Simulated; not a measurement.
# ZnBr2 (model structure): convergence and level of theory in optics

Settings are changed, step by step, from a base run on ZnBr2 (model structure). The cell was made here by substitution or stacking, whether or not such a phase is known.

Main program and level: unnamed code; DFT, PBE, plane-wave PAW, default files, scalar-relativistic, independent-particle optical response without local fields.

**1. The starting structure**

The cell holds 3 atoms: 2 Br and 1 Zn. Cell: a = 4.068 Å, b = 4.068 Å, c = 29.665 Å, α = 90.0°, β = 90.0°, γ = 90.0°. All Cl replaced by Br in a single layer of ZnCl2. Vacuum lies along c. The height across the vacuum is the one that the program set for its solve, not the one typed.

**2. Relaxation**

The structure was built or cut out here, so it is relaxed before any spectrum is computed.

This step: DFT, PBE, plane-wave PAW, default files, scalar-relativistic, relaxation.

Input file input.yaml:

```yaml
crystal:
  lattice:
    - [4.06773006, 0.0, 0.0]
    - [0.0, 4.06773006, 0.0]
    - [0.0, 0.0, 18.6675]
  atoms:
    - { symbol: Br, position: [0.5, 0.0, 0.57854864] }
    - { symbol: Br, position: [0.0, 0.5, 0.42145136] }
    - { symbol: Zn, position: [0.0, 0.0, 0.5] }
  periodic: [true, true, false]
kpoints:
  mp_grid: { grid: [7, 7, 1] }
scf:
  occupations: { method: fermi_dirac, width: 0.05 }
hamiltonian:
  xc: pbe
  pseudopotentials: { kind: paw }
output:
  forces: true
  stress: true
relax:
  f_tol: 0.02
  max_steps: 50
  cell: {}
```

Started as:

```
$ dft run input.yaml --threads 4 --pin off --max-ram 8192MiB --backend cpu --events-out ev --progress --plain --runs-dir out
```

Numbers of over 12 decimals in the logs are rounded to 6 here.

The program printed:

```text
[...]
--- Relaxed structure (5 steps of the walk, 5 accepted, 1 SCFs on fresh bases) ---
  F+E_penalty+E_count = -8888.09469915 eV   max|allowed force component| = 2.921e-4 eV/Å   (the final SCF, on the basis selected at the relaxed cell)
  cell:  # Å, volume = 453.9074 Å³
    - [3.911648, 0, 0]
    - [0, 3.911648, 0.0]
    - [0, 0.0, 29.665227]
  atoms:
    - { symbol: Br, position: [0.5, 0, 0.364580] }
    - { symbol: Br, position: [0, 0.5, 0.264692] }
    - { symbol: Zn, position: [0, 0, 0.314636] }
[key lines of the parts left out:]
SCF converged after 7 iterations
Free energy (F): -8888.094699 eV
Fermi energy:    -5.231978 eV
P = ½ c Tr σ = -0.0006 N/m
```

Wall time 8.7 s (4 threads of Intel Xeon 6975P-C (Granite Rapids), shared host); peak memory 0.71 GiB.

With the open boundary the program solves in a cell lengthened to 29.7 Å along the normal; volumes below are of that cell.

Step by step:

```tsv
step	energy less that of the first step (eV)	largest force component (eV/Å)	volume (Å³)
1	0.0000	0.2797	490.85
2	-0.0312	0.0126	480.80
3	-0.0441	0.0812	467.99
4	-0.0511	0.0275	453.55
5	-0.0512	0.0003	453.91
6*	-0.0497	0.0003	453.91
```

Relaxation steps marked * repeat the geometry before them on a plane-wave basis chosen anew for their cell, so energy and pressure can jump there.

Forces are held to the 8 operations that the run works with; a distortion that breaks them can't arise in this run.

```tsv
cell as run	before	after	change
a (Å)	4.068	3.912	-3.8 %
b (Å)	4.068	3.912	-3.8 %
```

The atoms that moved most (Å, along periodic axes as changes of fractional coordinates times the final cell, across vacuum about the mean position):

```tsv
atom	dx	dy	dz	length
Br1	0.000	0.000	0.015	0.015
Br2	0.000	0.000	-0.015	0.015
```

Final coordinates:

```
Br Zn
1.0
     3.91165    0.00000    0.00000
     0.00000    3.91165    0.00000
     0.00000    0.00000   29.66523
Br Zn
2 1
Direct
  0.50000 0.00000 0.36458
  0.00000 0.50000 0.26469
  0.00000 0.00000 0.31464
```

The relaxation ends with a largest force component of 2.9e-4 eV/Å.

**3. Spectrum**

With the density converged, the vertical transitions are summed over the zone.

This step: DFT, PBE, plane-wave PAW, default files, scalar-relativistic, independent-particle optical response without local fields.

Input file input.yaml:

```yaml
crystal:
  lattice:
    - [3.9116482286, 0.0, 0.0]
    - [0.0, 3.9116482286, 0.0]
    - [0.0, 0.0, 17.96]
  atoms:
    - { symbol: Br, position: [0.5, 0.0, 0.5824948286] }
    - { symbol: Br, position: [0.0, 0.5, 0.4175051714] }
    - { symbol: Zn, position: [0.0, 0.0, 0.5] }
kpoints:
  mp_grid: { grid: [7, 7, 1] }
scf:
  occupations: { method: fixed }
hamiltonian:
  xc: pbe
  pseudopotentials: { kind: paw }
output:
  optics:
    e_range: [0, 20]
    de: 0.05
    sigma: 0.05
    nscf_kmesh: { grid: [12, 12, 1] }
    bands: { spectra_wanted_up_to: 20 }
```

The program printed:

```text
[...]
Crystal: 3 atoms, lattice volume = 274.806 Å³
Basis set: ecut = 420 eV, 5437 PW (Γ)
Bands: 17, of which v1, the nominal top of the filled ones, is band 13 counted from 1 (12 counted from 0)
[...]
k-points: 10 of 49
[...]
SCF 1 converged in 10 iterations: F = -8888.094951 eV  dr2 = 1.14e-13
[...]
SCF converged after 10 iterations
Free energy (F): -8888.094951 eV
[...]
Fermi energy:    -4.081967 eV
[...]
(head of the table of spectra)
# eps_inf(xx yy zz) = 1.982056 1.982056 1.935059
# eps_inf_bands = all
# eps_inf_summed_bands(xx yy zz) = 1.969710 1.969710 1.922961
# eps_inf_completed(xx yy zz) = 1.982056 1.982056 1.935059
# k_sum = mesh_cells
# eps2_relative_error = 0.0006
# eps_inf_relative_error = 0.0042
# f_sum_n_eff(xx yy zz) = 16.671213 16.671213 16.737593 of n_electrons = 26.000000
# f_sum_n_eff_momentum_only(xx yy zz) = 16.051291 16.051291 16.078560
# n_bands = 89
# n_bands_set_by = photon_energy
# valid_up_to_ev = 27.102767
# evaluated_top_ev = 43.750000
# all_electron_strengths = true
# band_completion = completed
# lanczos_steps = 6
# wanted_up_to_ev = 20.000000
# change_inside_cells = 0.0003 (estimated)
```

Elapsed: 20 s, on 4 threads; peak memory 1.3 GiB.

Read-outs, printed or worked out from the files:

| Property | Result |
| --- | --- |
| static polarisability along x | 1.404 Å |
| onset (0.5 % absorbance, or the direct gap if higher) | 3.436 eV |
| strongest absorbance peak | 9.565 eV |
| peak absorbance | 20.65 % |
| least direct gap on the mesh | 3.436 eV |
| bands summed | 89 |
| spectra valid up to | 27.10 eV |
| program's estimate of the k-sum error in Im epsilon | 0.06 % |
| electrons in the f-sum | 16.67 |

The absorbance of the free sheet, E ∥ x or y has structure finer than the step of the table below, so its rows give means over 0.5 eV, whole bins alone (the curve runs from 0 to 20 eV). Peaks (eV: height): 5.10: 13.6, 6.50: 9.20, 7.05: 10.2, 7.45: 13.7, 7.80: 12.1, 8.45: 14.2, 9.55: 20.5.

The absorbance of the free sheet, E ∥ x or y by photon energy; means over each step:

```tsv
photon energy (eV)	absorbance of the free sheet, E ∥ x or y (%)
3.0	0
3.5	0.838
4.0	1.56
4.5	1.37
5.0	7.19
5.5	5.40
6.0	3.85
6.5	6.50
7.0	7.96
7.5	10.4
8.0	8.34
8.5	11.6
9.0	9.24
9.5	15.1
10.0	12.1
10.5	9.81
11.0	6.27
11.5	5.92
12.0	7.73
12.5	6.30
13.0	4.79
13.5	4.72
14.0	3.67
14.5	3.94
15.0	3.74
15.5	3.48
16.0	3.30
16.5	3.63
17.0	3.48
17.5	2.94
18.0	3.24
18.5	3.26
19.0	2.91
19.5	2.99
```

**4. Scissors of 0.8 eV**

A scissors shift moves all empty bands up rigidly, as a cheap stand-in for the quasiparticle correction.

Edit input.yaml of step 3 so:

```diff
@@ -21,2 +21,3 @@
     sigma: 0.05
+    scissors: 0.8
     nscf_kmesh: { grid: [12, 12, 1] }
```

The program printed:

```text
[...]
Crystal: 3 atoms, lattice volume = 274.806 Å³
Basis set: ecut = 420 eV, 5437 PW (Γ)
Bands: 17, of which v1, the nominal top of the filled ones, is band 13 counted from 1 (12 counted from 0)
[...]
k-points: 10 of 49
[...]
SCF 1 converged in 10 iterations: F = -8888.094951 eV  dr2 = 1.14e-13
[...]
SCF converged after 10 iterations
Free energy (F): -8888.094951 eV
[...]
Fermi energy:    -4.081967 eV
[...]
(head of the table of spectra)
# eps_inf(xx yy zz) = 1.886229 1.886229 1.848910
# eps_inf_bands = all
# eps_inf_summed_bands(xx yy zz) = 1.873348 1.873348 1.836193
# eps_inf_completed(xx yy zz) = 1.886229 1.886229 1.848910
# k_sum = mesh_cells
# eps2_relative_error = 0.0006
# eps_inf_relative_error = 0.0044
# f_sum_n_eff(xx yy zz) = 16.528132 16.528132 16.580283 of n_electrons = 26.000000
# f_sum_n_eff_momentum_only(xx yy zz) = 15.918907 15.918907 15.924462
# n_bands = 84
# n_bands_set_by = photon_energy
# valid_up_to_ev = 26.736714
# evaluated_top_ev = 43.400000
# all_electron_strengths = true
# band_completion = completed
# lanczos_steps = 6
# wanted_up_to_ev = 20.000000
# change_inside_cells = 0.0003 (estimated)
```

It took 20 s on 4 threads; peak memory 1.3 GiB.

Numbers from this step:

```
static polarisability along x                         : 1.267 Å
onset (0.5 % absorbance, or the direct gap if higher) : 4.236 eV
strongest absorbance peak                             : 10.36 eV
peak absorbance                                       : 21.95 %
least direct gap on the mesh                          : 4.236 eV
bands summed                                          : 84
spectra valid up to                                   : 26.74 eV
electrons in the f-sum                                : 16.53
```

The absorbance of the free sheet has structure finer than the step of the table below, so its rows give means over 0.5 eV, whole bins alone (the curve runs from 0 to 20 eV). Peaks (eV: height): base run 5.10: 13.6, 6.50: 9.20, 7.05: 10.2, 7.45: 13.7, 7.80: 12.1, 8.45: 14.2, 9.55: 20.5; scissors of 0.8 eV 5.90: 15.4, 7.30: 10.2, 7.85: 11.2, 8.25: 14.9, 8.60: 13.1, 9.25: 15.3, 10.35: 21.8.

The runs together. Table of absorbance of the free sheet by photon energy; means over each step:

```tsv
photon energy (eV)	base run (%)	scissors of 0.8 eV (%)
3.0	0	0
3.5	0.838	0
4.0	1.56	0.0794
4.5	1.37	1.61
5.0	7.19	1.73
5.5	5.40	2.41
6.0	3.85	9.83
6.5	6.50	4.95
7.0	7.96	5.19
7.5	10.4	7.61
8.0	8.34	10.2
8.5	11.6	11.3
9.0	9.24	9.21
9.5	15.1	11.6
10.0	12.1	11.8
10.5	9.81	16.4
11.0	6.27	12.3
11.5	5.92	8.57
12.0	7.73	5.99
12.5	6.30	7.46
13.0	4.79	8.15
13.5	4.72	5.34
14.0	3.67	5.32
14.5	3.94	4.47
15.0	3.74	3.76
15.5	3.48	4.29
16.0	3.30	3.66
16.5	3.63	3.86
17.0	3.48	3.20
17.5	2.94	4.10
18.0	3.24	3.13
18.5	3.26	3.27
19.0	2.91	3.58
19.5	2.99	2.92
```

The static polarisability goes from 1.40 to 1.27 Å, the least direct gap goes from 3.44 to 4.24 eV, the onset goes from 3.44 to 4.24 eV and the strongest peak goes from 9.56 to 10.4 eV, at about the same cost.

**5. Functional LDA**

Another local or semilocal functional on the same cell shows how much of the result is the choice of functional.

This step: DFT, LDA, plane-wave PAW, default files, scalar-relativistic, independent-particle optical response without local fields.

Edit input.yaml of step 4 so:

```diff
@@ -14,3 +14,3 @@
 hamiltonian:
-  xc: pbe
+  xc: lda
   pseudopotentials: { kind: paw }
@@ -21,3 +21,2 @@
     sigma: 0.05
-    scissors: 0.8
     nscf_kmesh: { grid: [12, 12, 1] }
```

The program printed:

```text
[...]
Crystal: 3 atoms, lattice volume = 274.806 Å³
Basis set: ecut = 420 eV, 5437 PW (Γ)
Bands: 17, of which v1, the nominal top of the filled ones, is band 13 counted from 1 (12 counted from 0)
[...]
k-points: 10 of 49
[...]
SCF 1 converged in 10 iterations: F = -8636.223036 eV  dr2 = 2.63e-13
[...]
SCF converged after 10 iterations
Free energy (F): -8636.223036 eV
[...]
Fermi energy:    -4.285621 eV
[...]
(head of the table of spectra)
# eps_inf(xx yy zz) = 2.038431 2.038431 1.970300
# eps_inf_bands = all
# eps_inf_summed_bands(xx yy zz) = 2.025926 2.025926 1.958085
# eps_inf_completed(xx yy zz) = 2.038431 2.038431 1.970300
# k_sum = mesh_cells
# eps2_relative_error = 0.0007
# eps_inf_relative_error = 0.0042
# f_sum_n_eff(xx yy zz) = 16.639388 16.639388 16.714023 of n_electrons = 26.000000
# f_sum_n_eff_momentum_only(xx yy zz) = 16.026934 16.026934 16.061188
# n_bands = 88
# n_bands_set_by = photon_energy
# valid_up_to_ev = 26.962281
# evaluated_top_ev = 43.750000
# all_electron_strengths = true
# band_completion = completed
# lanczos_steps = 6
# wanted_up_to_ev = 20.000000
# change_inside_cells = 0.0003 (estimated)
```

It took 20 s on 4 threads; peak memory 1.3 GiB.

This step gave:

```
static polarisability along x                         : 1.484 Å
onset (0.5 % absorbance, or the direct gap if higher) : 3.221 eV
strongest absorbance peak                             : 9.446 eV
peak absorbance                                       : 19.52 %
least direct gap on the mesh                          : 3.221 eV
bands summed                                          : 88
spectra valid up to                                   : 26.96 eV
program's estimate of the k-sum error in Im epsilon   : 0.07 %
electrons in the f-sum                                : 16.64
```

The absorbance of the free sheet has structure finer than the step of the table below, so its rows give means over 0.5 eV, whole bins alone (the curve runs from 0 to 20 eV). Peaks (eV: height): base run 5.10: 13.6, 6.50: 9.20, 7.05: 10.2, 7.45: 13.7, 7.80: 12.1, 8.45: 14.2, 9.55: 20.5; functional LDA 4.95: 14.1, 6.35: 9.09, 6.85: 12.0, 7.30: 12.5, 7.65: 12.5, 8.35: 13.4, 9.45: 19.5.

The runs together. The absorbance of the free sheet by photon energy; means over each step:

```tsv
photon energy (eV)	base run (%)	functional LDA (%)
2.5	0	0
3.0	0	0.0944
3.5	0.838	1.37
4.0	1.56	1.46
4.5	1.37	1.95
5.0	7.19	8.64
5.5	5.40	4.47
6.0	3.85	4.51
6.5	6.50	6.80
7.0	7.96	9.51
7.5	10.4	11.2
8.0	8.34	8.03
8.5	11.6	11.0
9.0	9.24	10.5
9.5	15.1	15.3
10.0	12.1	11.0
10.5	9.81	8.64
11.0	6.27	5.66
11.5	5.92	5.82
12.0	7.73	7.75
12.5	6.30	5.70
13.0	4.79	4.36
13.5	4.72	4.16
14.0	3.67	3.72
14.5	3.94	3.73
15.0	3.74	3.57
15.5	3.48	3.36
16.0	3.30	3.13
16.5	3.63	3.35
17.0	3.48	3.46
17.5	2.94	2.84
18.0	3.24	3.27
18.5	3.26	3.23
19.0	2.91	2.90
19.5	2.99	2.91
```

The static polarisability goes from 1.40 to 1.48 Å, the least direct gap goes from 3.44 to 3.22 eV, the onset goes from 3.44 to 3.22 eV and the strongest peak goes from 9.56 to 9.45 eV, at about the same cost.

**6. Another setting tried**

In this try the input is made faulty on purpose, to show what that does.

This step: DFT, PBE, plane-wave PAW, default files, scalar-relativistic, independent-particle optical response without local fields.

Edit input.yaml of step 5 so:

```diff
@@ -13,4 +13,5 @@
   occupations: { method: fixed }
+  max_iter: 60
 hamiltonian:
-  xc: lda
+  xc: pbe
   pseudopotentials: { kind: paw }
@@ -23 +24,2 @@
     bands: { spectra_wanted_up_to: 20 }
+    scheme: cold
```

The program printed:

```text
Error: YAML parse error: error: line 25 column 13: output.optics.scheme: cold is refused: its kernel is skewed, so a line and its antiresonant partner do not cancel as a pair of levels closes, which can overweight such pairs tenfold and more. Type one of fermi_dirac, gaussian, methfessel_paxton (the default is gaussian). cold is still served as scf.occupations.method
  --> <input>:25:13
   |
23 |     nscf_kmesh: { grid: [12, 12, 1] }
24 |     bands: { spectra_wanted_up_to: 20 }
25 |     scheme: cold
```

Elapsed: 0.02 s, on 4 threads; peak memory 0.029 GiB.

The run ended with an error.

The fault put into the input: cold smearing asked as the line shape (output.optics.scheme = "cold").

The cure is to go back to the base run's input.

**7. Sum at the mesh points, 12×12×1**

Without k·p interpolation the sum runs over the mesh points alone, as most programs do it; it is cheaper and noisier.

Edit input.yaml of step 6 so:

```diff
@@ -13,3 +13,2 @@
   occupations: { method: fixed }
-  max_iter: 60
 hamiltonian:
@@ -23,3 +22,3 @@
     nscf_kmesh: { grid: [12, 12, 1] }
+    kdotp_interpolation: "off"
     bands: { spectra_wanted_up_to: 20 }
-    scheme: cold
```

The program printed:

```text
[...]
Crystal: 3 atoms, lattice volume = 274.806 Å³
Basis set: ecut = 420 eV, 5437 PW (Γ)
Bands: 17, of which v1, the nominal top of the filled ones, is band 13 counted from 1 (12 counted from 0)
[...]
k-points: 10 of 49
[...]
SCF 1 converged in 10 iterations: F = -8888.094951 eV  dr2 = 1.14e-13
[...]
SCF converged after 10 iterations
Free energy (F): -8888.094951 eV
[...]
Fermi energy:    -4.081967 eV
[...]
(head of the table of spectra)
# eps_inf(xx yy zz) = 1.982051 1.982051 1.935028
# eps_inf_bands = all
# eps_inf_summed_bands(xx yy zz) = 1.969705 1.969705 1.922930
# eps_inf_completed(xx yy zz) = 1.982051 1.982051 1.935028
# k_sum = mesh_points (output.optics.kdotp_interpolation: off)
# eps_inf_relative_error = 0.0020
# f_sum_n_eff(xx yy zz) = 16.668136 16.668136 16.734758 of n_electrons = 26.000000
# f_sum_n_eff_momentum_only(xx yy zz) = 16.048812 16.048812 16.075873
# n_bands = 89
# n_bands_set_by = photon_energy
# valid_up_to_ev = 27.110854
# evaluated_top_ev = 43.550000
# all_electron_strengths = true
# band_completion = completed
# lanczos_steps = 6
# wanted_up_to_ev = 20.000000
```

The job ended after 13 s (4 threads; peak memory 0.98 GiB).

Numbers from this step:

```
static polarisability along x : 1.404 Å
least direct gap on the mesh  : 3.436 eV
bands summed                  : 89
spectra valid up to           : 27.11 eV
electrons in the f-sum        : 16.67
```

The sum runs over mesh points 0.13 Å⁻¹ apart with no interpolation, so peaks are partly noise of the mesh and static values carry its error.

(Continued in part 2 of 2.)

[Logs are printed without paths, hosts, clocks, repeated set-up lines and the standing remarks that a program may print on its own settings, such as how far it seeks lower states.]

[Hosts, paths, dates, database ids (printed as entryN), source tags and the programs' standing remarks are cut or masked in the printed files.]
